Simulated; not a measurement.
Rows from a G0W0 calculation on Cs2SnBr6 (Fm-3m) (G0W0 on LDA, plane waves, PAW; 2×2×2 mesh, 989 empty bands, screening to 120 eV), in eV. Spin-orbit coupling is left out.

```tsv
row	Σx	Σc	Vxc	Z
A	-11.08	-2.96	-14.87	0.78
B	-7.11	-3.89	-11.93	0.82
C	-20.03	2.53	-16.42	0.75
D	-4.58	-3.63	-9.06	0.82
```

**Question.** Which rows are filled states and which are empty ones, and how can one tell?

Filled: C. Empty: A, B and D. The sign of Σc tells: for a filled state bare exchange, which holds its interaction with itself, lies below Vxc (Σx − Vxc is -3.6 eV or lower here) and screening gives part back as a positive Σc. For an empty state Σx lies above Vxc (+3.8 eV or more) and the Coulomb hole leaves Σc negative.

The run (G0W0, LDA, Cs2SnBr6, 9 atoms, k-mesh 2×2×2, cutoff 420 eV, 989 empty bands, screening cutoff 120 eV, contour deformation) took 11 s on 1 × NVIDIA H100 80GB HBM3 (shared by up to 6 runs) with 3 threads of AMD EPYC 7R13 (Zen 3), shared host.

[Paths, hosts, dates, memory and timing lines, banners, echoed tables and standing remarks are left out of the program output.]

[Logs are printed without paths, hosts, clocks, repeated set-up lines and the standing remarks that a program may print on its own settings, such as how far it seeks lower states.]

[Runs of the session that timed out or met a known fault of the program may be left out.]

[Cells called generated may have been cut or substituted from an entry of the Crystallography Open Database or the Materials Project.]

[Hosts, paths, dates, database ids (printed as entryN), source tags and the programs' standing remarks are cut or masked in the printed files.]
